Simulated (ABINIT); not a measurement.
Two runs on CsI (Pm-3m).

```cif
data_structure
_symmetry_space_group_name_H-M 'P 1'
_symmetry_Int_Tables_number 1
_cell_length_a 4.5667
_cell_length_b 4.5667
_cell_length_c 4.5667
_cell_angle_alpha 90.000
_cell_angle_beta 90.000
_cell_angle_gamma 90.000
_cell_volume 95.24
loop_
_atom_site_label
_atom_site_type_symbol
_atom_site_fract_x
_atom_site_fract_y
_atom_site_fract_z
_atom_site_occupancy
Cs1 Cs 0.00000 0.00000 0.00000 1
I2 I 0.50000 0.50000 0.50000 1
```

The cell and positions come from the Crystallography Open Database and are kept as given unless a step says otherwise. Spin-orbit coupling is left out unless a run names it.

The first (ABINIT, G0W0 on PBE, norm-conserving files, 4×4×4 mesh, 292 bands, screening to 190.5 eV, Godby-Needs plasmon pole) moved the gap on the mesh from 3.88 eV to 5.69 eV.

What gap does the second give (ABINIT, G0W0 on PBE, norm-conserving files, 4×4×4 mesh, 292 bands, screening to 190.5 eV, Engel-Farid plasmon pole)?

5.75 eV, that is +0.06 eV from the first. These two treatments agree here; that need not hold for other pole counts or grids.

In the G0W0 run levels were corrected at 2 k points alone, so a gap called «on the mesh» is the least over those, and an edge elsewhere would be missed.

The many-body steps are scalar-relativistic: spin-orbit coupling is not in them.

Wall times in the study that this comes from, which may hold more runs than are used here (ABINIT, PBE, CsI, 2 atoms, k-mesh 4×4×4, cutoff 31 Ha), all on 8 MPI ranks of AMD EPYC 7R43 (Zen 3), shared host:

| run | bands | screening cutoff | frequencies | runs | wall time |
| --- | --- | --- | --- | --- | --- |
| states at fixed density | 300 | – | – | 1 | 2.1 min |
| screening | 292 | 7 Ha | plasmon pole | 1 | 99 s |
| G0W0 self-energy | 292 | 7 Ha | plasmon pole | 2 | 62 s to 2.4 min each |

Each time is that of one step. Some steps read the files of earlier runs, which need not all be listed here.

[Paths, hosts, dates, memory and timing lines, banners, echoed tables and standing remarks are left out of the program output.]

[Logs are printed without paths, hosts, clocks, repeated set-up lines and the standing remarks that a program may print on its own settings, such as how far it seeks lower states.]

[Runs of the session that timed out or met a known fault of the program may be left out.]

[Hosts, paths, dates, database ids (printed as entryN), source tags and the programs' standing remarks are cut or masked in the printed files.]

[G0W0 gaps are taken among the corrected bands and points alone; a level outside them can change the order at an edge.]

[Where the unnamed code stands beside ABINIT at settings called matched, ABINIT's density can come from a denser mesh and the files from another edition; pairs whose starting gaps differed by over 0.03 eV were left out, so agreement reads better than it is.]
